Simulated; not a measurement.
# The vacancy V_F (site 2) in YF3 (Pnma) at charge +1, part 3 of 3

Wanted: the geometry of V_F (site 2) at charge +1 in YF3 (Pnma), and the states that it brings. We take a cell of 64 host atoms with 1 F taken out.

Plane-wave PAW DFT, PBEsol and r2SCAN; relaxation and single points of a defect supercell at fixed charge in a uniform background.

So far. Step 3 (Single point on the relaxed structure): Under PBEsol at the first k-point of a 2×2×2 shifted mesh, the highest filled state is spread over 18 of 63 atoms, and the lowest empty one, 6.76 eV above it, is spread over 10 of 63 atoms.

## (5) A variation

Level of this step: plane-wave PAW DFT, PBEsol; relaxation of a defect supercell at fixed charge, one choice changed.

The first relaxation is repeated from another random start, with a change in its input.

Input file qp1.try0/input.yaml:

```yaml
crystal:
  lattice:
    - [6.33103599, 6.83936157, 0.0]
    - [-6.33103599, 6.83936157, 0.0]
    - [0.0, 0.0, 4.36903083]
  atoms:
    - { symbol: "Y", position: [0.19045052, 0.55954948, 0.93865484] }
    - { symbol: "Y", position: [0.69045052, 0.05954948, 0.93865484] }
    - { symbol: "Y", position: [0.05954948, 0.19045052, 0.43865484] }
    - { symbol: "Y", position: [0.55954948, 0.69045052, 0.43865484] }
    - { symbol: "Y", position: [0.44045052, 0.30954948, 0.56134516] }
    - { symbol: "Y", position: [0.94045052, 0.80954948, 0.56134516] }
    - { symbol: "Y", position: [0.30954948, 0.94045052, 0.06134516] }
    - { symbol: "Y", position: [0.80954948, 0.44045052, 0.06134516] }
    - { symbol: F, position: [0.30095837, 0.13589914, 0.37800919] }
    - { symbol: F, position: [0.80095837, 0.63589913, 0.37800919] }
    - { symbol: F, position: [0.44904163, 0.11410086, 0.87800919] }
    - { symbol: F, position: [0.94904163, 0.61410087, 0.87800919] }
    - { symbol: F, position: [0.36410086, 0.69904163, 0.12199081] }
    - { symbol: F, position: [0.86410086, 0.19904163, 0.12199081] }
    - { symbol: F, position: [0.38589914, 0.55095837, 0.62199081] }
    - { symbol: F, position: [0.88589914, 0.05095837, 0.62199081] }
    - { symbol: F, position: [0.38655222, 0.86344778, 0.58945129] }
    - { symbol: F, position: [0.88655222, 0.36344778, 0.58945129] }
    - { symbol: F, position: [0.36344778, 0.38655222, 0.08945129] }
    - { symbol: F, position: [0.86344778, 0.88655222, 0.08945129] }
    - { symbol: F, position: [0.13655222, 0.11344778, 0.91054871] }
    - { symbol: F, position: [0.63655222, 0.61344778, 0.91054871] }
    - { symbol: F, position: [0.11344778, 0.63655222, 0.41054871] }
    - { symbol: F, position: [0.61344778, 0.13655222, 0.41054871] }
    - { symbol: F, position: [0.11410086, 0.94904163, 0.37800919] }
    - { symbol: F, position: [0.61410087, 0.44904163, 0.37800919] }
    - { symbol: F, position: [0.13589914, 0.80095837, 0.87800919] }
    - { symbol: F, position: [0.63589913, 0.30095837, 0.87800919] }
    - { symbol: F, position: [0.05095837, 0.38589914, 0.12199081] }
    - { symbol: F, position: [0.55095837, 0.88589914, 0.12199081] }
    - { symbol: F, position: [0.19904163, 0.36410086, 0.62199081] }
    - { symbol: F, position: [0.69904163, 0.86410086, 0.62199081] }
  supercell: [1, 1, 2]
  defects: [{ vacancy: 57 }]
total_charge: 1
basis:
  ecutwfc: 420
  xc_grid: 2
hamiltonian:
  xc: pbesol
kpoints:
  mp_grid: { grid: [1, 1, 1] }
scf:
  occupations: { method: fermi_dirac, width: 0.1 }
  max_iter: 80
output:
  forces: true
  charged_corrections:
    epsilon: [2.82, 2.74, 2.68]
    static_epsilon: [10.04, 9.91, 15.72]
    defect_position: [0.614242, 0.448697, 0.690678]
relax:
  f_tol: 0.01
  max_steps: 40
  random_displacement: { seed: 5132 }
```

Launch:

```bash
dft run input.yaml --threads 4 --pin off --max-ram 6594MiB --backend cpu --events-out ev --progress --plain --runs-dir out
```

Numbers of over 12 decimals in the logs are rounded to 6 here.

The log of the run:

```text
[...]
Crystal: 63 atoms, lattice volume = 756.720 Å³
Basis set: ecut = 420 eV, 14795 PW (Γ), exchange–correlation on 128×128×120 points (8 copies of the dense FFT grid, shifted against one another)
Bands: 315, of which v1, the nominal top of the filled ones, is band 252 counted from 1 (251 counted from 0)
Symmetry: 1 space group operations
k-points: 1
[...]
SCF iter   1: F=—  HF=-98479.471449 eV  |F-HF|=—  |Δ(HF+E_count)|=         —  Δρ=1.18e-2  dr2=1.16e0  ethr=1.77e-3  ⟨swp⟩=5.0  Hψ=1038  notcnv=0  defer=40
[...]
SCF iter   8: F=-98479.156223 eV  HF=-98479.156224 eV  |F-HF|=1.38e-6  |Δ(HF+E_count)|=   1.12e-5  Δρ=2.24e-5  dr2=2.20e-6  ethr=4.96e-10  ⟨swp⟩=4.0  Hψ=950  notcnv=0
SCF 1 converged in 8 iterations: F = -98479.156223 eV  dr2 = 2.20e-6
[...]
relax step   1: F+E_penalty+E_count = -98479.15622295 eV  Δ(F+E_penalty+E_count) = +0.000e0 eV  max|allowed force component| = 2.690e0 eV/Å  Δτ_max = 0.0000 Å  (8 SCF iters, dr2 threshold 2.50e-6 eV, accepted)
[...]
relax step   2: F+E_penalty+E_count = -98481.13455650 eV  Δ(F+E_penalty+E_count) = -1.978e0 eV  max|allowed force component| = 1.007e0 eV/Å  Δτ_max = 0.1947 Å  (7 SCF iters, dr2 threshold 1.00e-4 eV, accepted)
[...]
relax step   5: F+E_penalty+E_count = -98481.51823310 eV  Δ(F+E_penalty+E_count) = -9.657e-8 eV  max|allowed force component| = 9.242e-3 eV/Å  Δτ_max = 0.0000 Å  (3 SCF iters, accepted)
NSCF: frozen V_eff on 1 k-points
[...]
SCF converged after 3 iterations
Free energy (F): -98481.518233 eV
[...]
atom  28  F     -0.00097197    -0.00002866    -0.00125301
  [... 7 atoms left out ...]
  atom  36  Y      0.00597300    -0.00086912    -0.00151257
  atom  37  Y     -0.00218858     0.00924117     0.00023834
  [... 2 atoms left out ...]
  atom  40  Y     -0.00337486    -0.00162598     0.00265076
  [... 1 atom left out ...]
  atom  42  F      0.00295806     0.00247636     0.00164721
  [... 4 atoms left out ...]
  atom  47  F      0.00376779    -0.00372236    -0.00050833
  [... 2 atoms left out ...]
  atom  50  F      0.00085859     0.00139264     0.00042098
  atom  51  F     -0.00123701    -0.00111621    -0.00145681
  [... 7 atoms left out ...]
  atom  59  F      0.00145378    -0.00187782    -0.00023754
  [... 4 atoms left out ...]
  max |Σ_I F_I| component: 3.41e-5 eV/Å
[...]
--- Band table (eV) ---
[...]
--- Relaxed structure (5 steps of the walk, 5 accepted, 0 SCFs on fresh bases) ---
  F+E_penalty+E_count = -98481.51823310 eV   max|allowed force component| = 9.242e-3 eV/Å
  atoms:
    - { symbol: Y, position: [0.193508, 0.561064, 0.471064] }
    - { symbol: Y, position: [0.690404, 0.061846, 0.469691] }
[...]
- { symbol: F, position: [0.627670, 0.602404, 0.475029] }
[...]
- { symbol: F, position: [0.633540, 0.310634, 0.457686] }
[...]
- { symbol: Y, position: [0.557009, 0.705986, 0.722224] }
    - { symbol: Y, position: [0.429318, 0.297727, 0.785967] }
[...]
- { symbol: Y, position: [0.819987, 0.441302, 0.523083] }
    [... 1 atom left out ...]
    - { symbol: F, position: [0.791040, 0.626451, 0.694811] }
    [... 4 atoms left out ...]
    - { symbol: F, position: [0.415803, 0.535841, 0.798468] }
    [... 2 atoms left out ...]
    - { symbol: F, position: [0.877238, 0.366914, 0.785533] }
    - { symbol: F, position: [0.367445, 0.386705, 0.547805] }
    [... 7 atoms left out ...]
    - { symbol: F, position: [0.634138, 0.310968, 0.922746] }
    [... 4 atoms left out ...]
[key lines of the parts left out:]
Fermi energy:    8.891157 eV
```

Elapsed: 16 s, on 4 threads of Intel Xeon Platinum 8375C at 2.90GHz (Ice Lake), shared host; peak memory 1.1 GiB.

What was changed: wide smearing. The energy stays within 0.1 meV, so this change doesn't matter here.

From the caveats of place-levels on the PBEsol run of this state at a 2×2×2 shifted mesh, each cut to its opening words:

- charge +1: how wide its charge is, is not read beside other atoms or cores, and a band state would take no correction
- charge +1: its displacements don't fall off away from the defect: farther atoms stand 0.03 Å off the host's places

## (6) Results

```json
{
  "charge": "+1",
  "total moment": "none, the run has no spin polarisation",
  "energy gained in the first finished relaxation of this state as set up": "2.22 eV, from the randomly displaced start",
  "largest displacement from the ideal sites (PBEsol)": "0.33 Å",
  "atoms nearest to the centre (PBEsol)": "F 2.16, F 2.36, F 2.41, F 2.41, Y 2.42, Y 2.42, F 2.43, Y 2.45 Å",
  "correction by place-levels, image charge and alignment (PBEsol)": "0.06 eV",
  "highest filled state at the first k-point": "spread over 18 of 63 atoms",
  "lowest empty state at the first k-point": "6.76 eV above it, spread over 10 of 63 atoms"
}
```

At charge +1 the cell relaxes by 2.22 eV from its start (a figure that depends in part on that start) in its first finished relaxation; after the last one (PBEsol) atoms stand up to 0.33 Å from the ideal sites; at the first k-point the highest filled state is spread over 18 of 63 atoms and the lowest empty one lies 6.76 eV above it. place-levels (PBEsol) holds charge +1 at 0 μB, and puts (+1/0) at 5.76 eV above the valence top, with a gap of 7.89 eV. The energy fell by 2.221 eV from the randomly displaced start; against the sites as typed, F47 ends farthest off, by 0.33 Å, once the mean shift is taken out. What this leaves open: the images are only 8.7 Å apart; PBEsol makes the gap too small and tends to spread out bound carriers.

[Logs are printed without paths, hosts, clocks, repeated set-up lines and the standing remarks that a program may print on its own settings, such as how far it seeks lower states.]

[Hosts, paths, dates, database ids (printed as entryN), source tags and the programs' standing remarks are cut or masked in the printed files.]

[A defect's name tells the site on which it was built; relaxed atoms can leave that site.]

[For some hosts the program warned that the k-mesh of the response run may be too coarse for force constants and the static dielectric constant; such warnings are not shown here.]
